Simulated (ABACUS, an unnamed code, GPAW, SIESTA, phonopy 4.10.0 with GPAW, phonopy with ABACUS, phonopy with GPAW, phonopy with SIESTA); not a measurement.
# TlI (Pm-3m): frozen phonons in the unit cell, part 2 of 2

Is this structure of TlI (Pm-3m) stable at the zone centre, and do the programs agree?

unnamed code; DFT LDA, scalar-relativistic, plane waves, PAW (first level; the others are named where they enter).

So far. Step 4 (Relaxing the cell and atoms): Little changed from the start: no atom moved by 0.005 Å and no cell edge by 0.1 %. Step 5 (Tight relaxation): The pressure is down to 0.009 GPa, small enough for phonons. The relaxed cell has a = 4.065 Å (conventional setting).

The database entry behind the starting cell differs from later determinations by our own check (0.1 to 0.3 % short, probably kX units), so it need not match the best structure at ambient conditions.

### 6. Linear response in the unnamed code

Linear response needs no supercell and no finite shift, so it serves as the reference. The response to a field is asked too, for the Born charges and infrared strengths.

Contents of input.yaml:

```yaml
crystal:
  lattice:
    - [4.064535208, 0.0, 0.0]
    - [0.0, 4.064535208, 0.0]
    - [0.0, 0.0, 4.064535208]
  atoms:
    - { symbol: Tl, position: [0.0, 0.0, 0.0] }
    - { symbol: I, position: [0.5, 0.5, 0.5] }
kpoints:
  mp_grid: { grid: [6, 6, 6] }
hamiltonian:
  xc: lda
scf:
  occupations: { method: fixed }
output:
  eigenvalues: true
phonons:
  method: dfpt
  dielectric: true
  rigid_motions: translations
```

Command:

```console
$ dft run input.yaml --threads 2 --pin off --max-ram 5120MiB --backend cpu --events-out ev --progress --plain --runs-dir out
```

Numbers of over 12 decimals in the logs are rounded to 6 here.

The program printed:

```text
[...]
Crystal: 2 atoms, lattice volume = 67.148 Å³
Basis set: ecut = 420 eV, 1357 PW (Γ), exchange–correlation on 60×60×60 points (8 copies of the dense FFT grid, shifted against one another)
Bands: 19, of which v1, the nominal top of the filled ones, is band 15 counted from 1 (14 counted from 0)
Symmetry: 48 space group operations
k-points: 40 of 216 (irreducible under 8 space group operations, time reversal used)
[...]
SCF iter   1: F=—  HF=-18503.521965 eV  |F-HF|=—  |Δ(HF+E_count)|=         —  Δρ=4.55e-3  dr2=1.10e-2  ethr=1.77e-3  ⟨swp⟩=5.0  Hψ=3323  notcnv=0  defer=73
[...]
SCF iter   8: F=-18503.516529 eV  HF=-18503.516529 eV  |F-HF|=0.00e0  |Δ(HF+E_count)|=  2.47e-10  Δρ=1.64e-7  dr2=1.50e-11  ethr=1.00e-12  ⟨swp⟩=9.8  Hψ=5035  notcnv=0
SCF 1 converged in 8 iterations: F = -18503.516529 eV  dr2 = 1.50e-11
[...]
DFPT response loops at Γ: preconditioner auto → none (the input reference at scf.mixing.eps_inf says where Resta's filter doesn't serve); β = 0.50; Broyden in place of MSR1
── the response to a field inside a basis, on 8×8×8 k-points: an SCF that follows is theirs, and a resumed run solves both again ──
Bands: 16, of which v1, the nominal top of the filled ones, is band 15 counted from 1 (14 counted from 0)
k-points: 20
[...]
Eigensolver: Dense (20 Hₖ)
SCF iter   1: F=—  HF=-18503.517449 eV  |F-HF|=—  |Δ(HF+E_count)|=         —  Δρ=1.01e-4  dr2=1.09e-5  ethr=1.00e-1
[...]
SCF iter   3: F=-18503.517445 eV  HF=-18503.517445 eV  |F-HF|=2.54e-8  |Δ(HF+E_count)|=   6.82e-7  Δρ=9.68e-6  dr2=8.09e-8  ethr=8.15e-9
SCF 1 converged in 3 iterations: F = -18503.517445 eV  dr2 = 8.09e-8
[...]
WARN: field response: ε∞ stands inside a basis, on 8×8×8 points; the force constants stand on the 6×6×6 k-mesh, whose period is 9.81 times the interband length at k = (0.0000, 0.0000, -0.5000), direct gap 1.597 eV, under 14: take them and everything formed from them as unconverged, and compare with a denser kpoints.mp_grid
SCF converged after 8 iterations
Free energy (F): -18503.516529 eV
[...]
Internal energy: -18503.516529 eV  (E = F + TS)
E sigma→0 (E₀):  -18503.516529 eV
Fermi energy:    7.288293 eV
[...]
--- Band table (eV; the first three rows and the last of 40) ---
  k-point 0: bands = [... 11 lower, 2.5827, 5.9713, 5.9713, 5.9713, 12.7450, 12.7450, 14.0032, 14.0032]
  k-point 1: bands = [... 11 lower, 2.1818, 6.1056, 6.1370, 6.1370, 12.0718, 12.9035, 13.4309, 13.4309]
  k-point 2: bands = [... 11 lower, 1.4172, 6.5180, 6.5180, 6.6516, 10.0696, 12.3589, 12.3589, 13.3259]
  k-point 39: bands = [... 11 lower, 3.7302, 5.1137, 5.1137, 5.1137, 8.3890, 8.3890, 8.3890, 20.5496]
--- Phonons (Γ-DFPT): 2 representative perturbations + reference, on 40 of 216 k-points (Σ response iterations 6) ---
  k mesh reduced under 8 symmetry operations, with k and −k counted as one. Each operation leaves every solved perturbation unchanged. A smaller set is not considered because the run solves the response to a homogeneous field
  ASR residual: 3.081e-5 → 0.000e0 eV/Å²; symmetrization residual: 1.245e-6 eV/Å²
  ASR residual per site (eV/Å²): 3.08e-5 1.60e-5
  Γ frequencies (cm⁻¹): 0.00 0.00 0.00 36.67 36.67 36.67
  ε∞ (high-frequency dielectric tensor):
        8.286003     0.000000     0.000000
        0.000000     8.286003     0.000000
        0.000000     0.000000     8.286003
  ε⁰ (static dielectric tensor: ions relaxed, cell fixed):
       46.984005    -0.000000    -0.000000
       -0.000000    46.984005     0.000000
       -0.000000     0.000000    46.984005
  ε⁰ − ε∞ (ionic part):
       38.698002    -0.000000    -0.000000
       -0.000000    38.698002     0.000000
       -0.000000     0.000000    38.698002
  softest optical mode at Γ: 36.67 cm⁻¹; the repairs (sum rule, projections) moved no ω² at Γ by more than (0.24 cm⁻¹)²
  Born effective charges Z* (e; rows j = field, columns β = displacement):
    site 0:
         2.35809   -0.00000    0.00000
         0.00000    2.35809    0.00000
        -0.00000    0.00000    2.35809
    site 1:
        -2.35809    0.00000    0.00000
        -0.00000   -2.35809    0.00000
         0.00000    0.00000   -2.35809
  Z* charge neutrality: 1.739e-4 e pre-enforcement
  solved inside a basis spanned on kpoints, on 8×8×8 k-points transformed towards the longest dipole: ε∞ is read to err by 2.9e-2, Z* by 1.8e-2 e (field_mesh: kpoints solves on kpoints); Z* is corrected for what the basis lacks
  optical modes at Γ without the LO–TO term, one row a degenerate level:
      ω (cm⁻¹)  modes    IR ((D/Å)²/amu)
         36.67      3             4.9157
  optical modes at Γ + LO–TO along q̂ = [1.0000, 0.0000, 0.0000]:
      ω (cm⁻¹)  modes    IR ((D/Å)²/amu)
         36.67      2             3.2772
         87.33      1             1.6386
  optical modes at Γ + LO–TO along q̂ = [0.0000, 1.0000, 0.0000]:
      ω (cm⁻¹)  modes    IR ((D/Å)²/amu)
         36.67      2             3.2772
         87.33      1             1.6386
  optical modes at Γ + LO–TO along q̂ = [0.0000, 0.0000, 1.0000]:
      ω (cm⁻¹)  modes    IR ((D/Å)²/amu)
         36.67      2             3.2772
         87.33      1             1.6386
```

Wall time 19 s (2 threads of Intel Xeon 6975P-C (Granite Rapids), shared host); peak memory 0.6 GiB.

Worked out from the results:

```yaml
sum_rule_residual_before_enforcement: 3.08e-5 eV/Å²
miss_of_the_charge_sum_rule: 1.74e-4 e
estimated_error_of_the_dielectric_tensor: 0.02892
estimated_error_of_the_born_charges: 0.01782 e
highest_optical_zone_centre_mode_no_lo_to_term: 36.67 cm⁻¹
lowest_optical_zone_centre_mode: 36.67 cm⁻¹
mean_high_frequency_dielectric_constant: 8.286
largest_born_charge_in_size_third_of_the_trace: 2.358 e
mean_static_dielectric_constant: 46.98
highest_mode_moved_by_the_lo_to_term: 87.33 cm⁻¹
```

No LO-TO term; unit eigenvectors of the mass-weighted matrix. The modes at Γ (shares of kinetic energy by element, %):

| mode | frequency (cm⁻¹) | symmetry | Tl % | I % |
| --- | --- | --- | --- | --- |
| 1 | 0.0 | T1u | 62 | 38 |
| 2 | 0.0 | T1u | 62 | 38 |
| 3 | 0.0 | T1u | 62 | 38 |
| 4 | 36.7 | T1u | 38 | 62 |
| 5 | 36.7 | T1u | 38 | 62 |
| 6 | 36.7 | T1u | 38 | 62 |

Displacements in mode 6 (36.7 cm⁻¹), the largest set to 1:
```
Tl1  0.00 -0.62  0.00
I2   0.00  1.00  0.00
```

Transverse modes. Infrared lines, with heights relative to the strongest:

| position (cm⁻¹) | label | IR intensity ((D/Å)²/amu), degenerate modes summed, relative |
| --- | --- | --- |
| 37 | T1u | 100 |

The lowest optical mode at Γ lies at 37 cm⁻¹.

### 7. Forces on displaced atoms, GPAW LDA

At the zone centre all cells move alike, so single atoms of the unit cell are moved, by 0.03 Å along the few directions that symmetry leaves unlike. Plane waves don't move with the atoms and converge with the cutoff; the PAW setups add fixed atomic parts.

This step: DFT LDA, scalar-relativistic, plane waves, GPAW PAW setups (GPAW 26.7.0).

Contents of forces.py:

```python
import os
import numpy as np
from ase.io import read, write
from gpaw import GPAW, PW, FermiDirac
from glob import glob
from ase.parallel import parprint, world

def calculator(label):
    return GPAW(mode=PW(400), xc='LDA', kpts={'size': (6, 6, 6), 'gamma': True}, occupations=FermiDirac(0.01),
                convergence={'forces': 1e-4, 'density': 1e-7}, maxiter=200, txt=label + '.txt')

forces = []
for name in sorted(glob('POSCAR-*')):
    atoms = read(name, format='vasp')
    atoms.calc = calculator(name.replace('POSCAR', 'disp'))
    forces.append(atoms.get_forces())
    parprint(name, 'energy', round(atoms.get_potential_energy(), 6), 'eV  largest force', round(float(abs(forces[-1]).max()), 5), 'eV/A', flush=True)
if world.rank == 0:
    np.save('forces.npy', np.array(forces))
```

Contents of POSCAR:

```
Tl I 
 1.0000000000000000
     4.0645352080109474   -0.0000000000000000    0.0000000000000000
    -0.0000000000000000    4.0645352080109474    0.0000000000000000
     0.0000000000000000    0.0000000000000000    4.0645352080109474
 Tl  I  
   1   1
Direct
 -0.0000000000000000 -0.0000000000000000 -0.0000000000000000
  0.5000000000000000  0.5000000000000000  0.5000000000000000
```

Contents of displace.py:

```python
import phonopy
from phonopy.interface.calculator import read_crystal_structure, write_supercells_with_displacements

cell, info = read_crystal_structure('POSCAR', interface_mode='vasp')
ph = phonopy.Phonopy(cell, supercell_matrix=[1, 1, 1], primitive_matrix='P')
ph.generate_displacements(distance=0.03)
write_supercells_with_displacements('vasp', ph.supercell, ph.supercells_with_displacements)
ph.save('phonopy_disp.yaml')
print(len(ph.supercells_with_displacements), 'displaced supercells of', len(ph.supercell), 'atoms')
```

Command:

```console
$ python displace.py
$ mpirun -n 2 gpaw python forces.py
```

The program printed:

```text
POSCAR-001 energy -6.159193 eV  largest force 0.01078 eV/A
POSCAR-002 energy -6.159194 eV  largest force 0.01071 eV/A
```

The largest force component is 0.011 eV/Å.

### 8. From forces to phonons, GPAW LDA

Forces over shifts give the constants, symmetry fills in the rest, and the drift of the forces is removed so that the acoustic modes vanish at Γ.

Contents of phonons.py:

```python
import numpy as np
import phonopy

ph = phonopy.load('phonopy_disp.yaml', produce_fc=False, is_nac=False)
f = np.load('forces.npy')
ph.forces = f - f.mean(axis=1, keepdims=True)
ph.produce_force_constants()
ph.symmetrize_force_constants()
ph.run_qpoints([[0, 0, 0]])
print('THz', np.round(ph.qpoints.frequencies[0], 3))
ph.set_irreps([0, 0, 0], degeneracy_tolerance=0.05)
ph.show_irreps()
```

Command:

```console
$ python phonons.py
```

The program printed:

```text
THz [-0.     0.     0.     1.057  1.057  1.057]

-------------------------------
  Irreducible representations
-------------------------------
q-point: [0. 0. 0.]
Point group: m-3m
Point group at q-point: m-3m

Original rotation matrices:

     1         2         3         4         5         6
 --------  --------  --------  --------  --------  --------
  1  0  0  -1  0  0   0 -1  0   0  1  0  -1  0  0   1  0  0
  0  1  0   0 -1  0   1  0  0  -1  0  0   0 -1  0   0  1  0
  0  0  1   0  0 -1   0  0  1   0  0 -1   0  0  1   0  0 -1

     7         8         9        10        11        12
 --------  --------  --------  --------  --------  --------
  0  1  0   0 -1  0   1  0  0  -1  0  0   0 -1  0   0  1  0
 -1  0  0   1  0  0   0 -1  0   0  1  0  -1  0  0   1  0  0
  0  0  1   0  0 -1   0  0 -1   0  0  1   0  0 -1   0  0  1

    13        14        15        16        17        18
 --------  --------  --------  --------  --------  --------
 -1  0  0   1  0  0   0  1  0   0 -1  0   0  0  1   0  0 -1
  0  1  0   0 -1  0   1  0  0  -1  0  0   1  0  0  -1  0  0
  0  0 -1   0  0  1   0  0 -1   0  0  1   0  1  0   0 -1  0

    19        20        21        22        23        24
 --------  --------  --------  --------  --------  --------
  0  0  1   0  0 -1   0  0  1   0  0 -1   0  0  1   0  0 -1
  0 -1  0   0  1  0  -1  0  0   1  0  0   0  1  0   0 -1  0
  1  0  0  -1  0  0   0 -1  0   0  1  0  -1  0  0   1  0  0

    25        26        27        28        29        30
 --------  --------  --------  --------  --------  --------
  0  0 -1   0  0  1   0  0 -1   0  0  1   0  0 -1   0  0  1
  1  0  0  -1  0  0   0 -1  0   0  1  0  -1  0  0   1  0  0
  0 -1  0   0  1  0  -1  0  0   1  0  0   0  1  0   0 -1  0

    31        32        33        34        35        36
 --------  --------  --------  --------  --------  --------
  0  0 -1   0  0  1   0  1  0   0 -1  0   1  0  0  -1  0  0
[...]
37        38        39        40        41        42
 --------  --------  --------  --------  --------  --------
[...]
43        44        45        46        47        48
 --------  --------  --------  --------  --------  --------
[...]
Transformation matrix:

 1.000  0.000  0.000
 0.000  1.000  0.000
 0.000  0.000  1.000

Rotation matrices after transformation matrix:

     E         i        C4        S4       C4^2       sgh
 --------  --------  --------  --------  --------  --------
[...]
C4        S4       C4^2       sgh       C2        sgd
 --------  --------  --------  --------  --------  --------
[...]
C4^2       sgh       C2        sgd       C3        S6
 --------  --------  --------  --------  --------  --------
[...]
C2        sgd       C3        S6        C4        S4
 --------  --------  --------  --------  --------  --------
[...]
C3        S6        C2        sgd       C3        S6
 --------  --------  --------  --------  --------  --------
[...]
C4        S4        C3        S6        C4        S4
 --------  --------  --------  --------  --------  --------
[...]
0  1  0   0 -1  0   0  0  1   0  0 -1   0  0  1   0  0 -1
  1  0  0  -1  0  0   1  0  0  -1  0  0   0 -1  0   0  1  0

    C3        S6        C2        sgd       C3        S6
 --------  --------  --------  --------  --------  --------
  0 -1  0   0  1  0  -1  0  0   1  0  0   0 -1  0   0  1  0
  0  0  1   0  0 -1   0  0  1   0  0 -1   0  0 -1   0  0  1
 -1  0  0   1  0  0   0  1  0   0 -1  0   1  0  0  -1  0  0

    C2        sgd       C3        S6        C4        S4
 --------  --------  --------  --------  --------  --------
 -1  0  0   1  0  0   0  1  0   0 -1  0   1  0  0  -1  0  0
  0  0 -1   0  0  1   0  0 -1   0  0  1   0  0 -1   0  0  1
  0 -1  0   0  1  0  -1  0  0   1  0  0   0  1  0   0 -1  0

Character table:

  1 (  -0.000): T1u
    ( 3,   0.0) ( 3, 180.0) ( 1,   0.0) ( 1, 180.0) ( 1, 180.0) ( 1,   0.0)
    ( 1,   0.0) ( 1, 180.0) ( 1, 180.0) ( 1,   0.0) ( 1, 180.0) ( 1,   0.0)
    ( 1, 180.0) ( 1,   0.0) ( 1, 180.0) ( 1,   0.0) ( 0,   0.0) ( 0,   0.0)
    ( 1, 180.0) ( 1,   0.0) ( 0,   0.0) ( 0,   0.0) ( 1,   0.0) ( 1, 180.0)
    ( 0,   0.0) ( 0,   0.0) ( 1, 180.0) ( 1,   0.0) ( 0,   0.0) ( 0,   0.0)
    ( 1,   0.0) ( 1, 180.0) ( 0,   0.0) ( 0,   0.0) ( 1,   0.0) ( 1, 180.0)
    ( 0,   0.0) ( 0,   0.0) ( 1, 180.0) ( 1,   0.0) ( 0,   0.0) ( 0,   0.0)
    ( 1, 180.0) ( 1,   0.0) ( 0,   0.0) ( 0,   0.0) ( 1,   0.0) ( 1, 180.0)

  4 (   1.057): T1u
    ( 3,   0.0) ( 3, 180.0) ( 1,   0.0) ( 1, 180.0) ( 1, 180.0) ( 1,   0.0)
    ( 1,   0.0) ( 1, 180.0) ( 1, 180.0) ( 1,   0.0) ( 1, 180.0) ( 1,   0.0)
    ( 1, 180.0) ( 1,   0.0) ( 1, 180.0) ( 1,   0.0) ( 0,   0.0) ( 0,   0.0)
    ( 1, 180.0) ( 1,   0.0) ( 0,   0.0) ( 0,   0.0) ( 1,   0.0) ( 1, 180.0)
    ( 0,   0.0) ( 0,   0.0) ( 1, 180.0) ( 1,   0.0) ( 0,   0.0) ( 0,   0.0)
    ( 1,   0.0) ( 1, 180.0) ( 0,   0.0) ( 0,   0.0) ( 1,   0.0) ( 1, 180.0)
    ( 0,   0.0) ( 0,   0.0) ( 1, 180.0) ( 1,   0.0) ( 0,   0.0) ( 0,   0.0)
    ( 1, 180.0) ( 1,   0.0) ( 0,   0.0) ( 0,   0.0) ( 1,   0.0) ( 1, 180.0)
```

Worked out from the results:

```
highest optical zone-centre mode (no LO-TO term) : 35.24 cm⁻¹
lowest optical zone-centre mode                  : 35.24 cm⁻¹
```

No LO-TO term; unit eigenvectors of the mass-weighted matrix. The modes at Γ (shares of kinetic energy by element, %):

| mode | frequency (cm⁻¹) | symmetry | Tl % | I % |
| --- | --- | --- | --- | --- |
| 1 | 0.0 | T1u | 62 | 38 |
| 2 | 0.0 | T1u | 62 | 38 |
| 3 | 0.0 | T1u | 62 | 38 |
| 4 | 35.2 | T1u | 38 | 62 |
| 5 | 35.2 | T1u | 38 | 62 |
| 6 | 35.2 | T1u | 38 | 62 |

The highest optical mode goes from 36.7 cm⁻¹ in the first level to 35.2 cm⁻¹ in the same cell.

### 9. Side by side: unnamed-code LDA and GPAW LDA 400

Modes are matched by rank at each shared wavevector, so modes of unlike symmetry can be paired where their order differs.

Worked out from the results:

| Quantity | Value |
| --- | --- |
| root-mean-square difference | 1.43 cm⁻¹ |
| largest difference | 1.43 cm⁻¹ |

Mode numbers are those of the first run; the acoustic modes at Γ are left out. Frequencies side by side, by row:

| q (reciprocal lattice) | mode | unnamed-code LDA (cm⁻¹) | GPAW LDA 400 (cm⁻¹) |
| --- | --- | --- | --- |
| 0 0 0 | 4 | 36.67 | 35.24 |
| 0 0 0 | 5 | 36.67 | 35.24 |
| 0 0 0 | 6 | 36.67 | 35.24 |

The largest difference on the solved modes is 1.43 cm⁻¹, 3.9 % of the first level's highest frequency.

### 10. All levels side by side

Results are set side by side.

Optical modes at the zone centre, no LO-TO term. Levels:

| level | volume (Å³/atom) | highest (cm⁻¹) | median (cm⁻¹) | lowest optical (cm⁻¹) | imaginary modes | CPU time (s) |
| --- | --- | --- | --- | --- | --- | --- |
| unnamed-code LDA | 33.57 | 36.7 | 36.7 | 36.7 | 0 | 35.4 |
| GPAW LDA 400 | 33.57 | 35.2 | 35.2 | 35.2 | 0 | – |

The highest mode spans 35.2 to 36.7 cm⁻¹ over the rows.

### 11. Outcome

* space group after relaxation: Pm-3m
* volume per atom: 33.6 Å³
* gap on the k-mesh: 1.10 eV
* highest and lowest optical mode, unnamed-code LDA: 37 and 37 cm⁻¹
* highest and lowest optical mode, GPAW LDA 400: 35 and 35 cm⁻¹
* highest optical zone-centre mode (no LO-TO term) (first level): 36.7 cm⁻¹

**Reading.** With unnamed-code LDA the optical modes of TlI at the zone centre lie at 37 cm⁻¹, so it is stable at Γ. Without the LO-TO term the highest polar mode is the transverse one. In the first level's cell, GPAW LDA 400 misses unnamed-code LDA by 3.9 % of its highest frequency (root mean square). The unnamed code's log warns that its response is not converged in the k mesh. Where modes are paired by rank, a crossing of modes can hide larger changes than these shares show. Run on this crystal but set aside and not shown: ABACUS LDA (its cell was relaxed at a cutoff where Pulay stress shrinks it; it missed the first level by 4.1 % in the root mean square); SIESTA LDA SZP (a grid too coarse for forces; it missed the first level by 47 % in the root mean square). No row of the table has an imaginary mode at the zone centre; other wavevectors were not solved. No LO-TO term was added to the displaced-cell results, so polar modes near Γ lack their splitting. These are harmonic frequencies at zero temperature: anharmonic shifts and linewidths and thermal expansion are left out. Spin-orbit coupling is left out, which can matter for the heavy elements here. The unnamed code's log warns that force constants on this k mesh are to be taken as unconverged.

[Host names and launcher messages were left out of these logs when they were recorded.]

[Logs are printed without paths, hosts, clocks, repeated set-up lines and the standing remarks that a program may print on its own settings, such as how far it seeks lower states.]

[Hosts, paths, dates, database ids (printed as entryN), source tags and the programs' standing remarks are cut or masked in the printed files.]
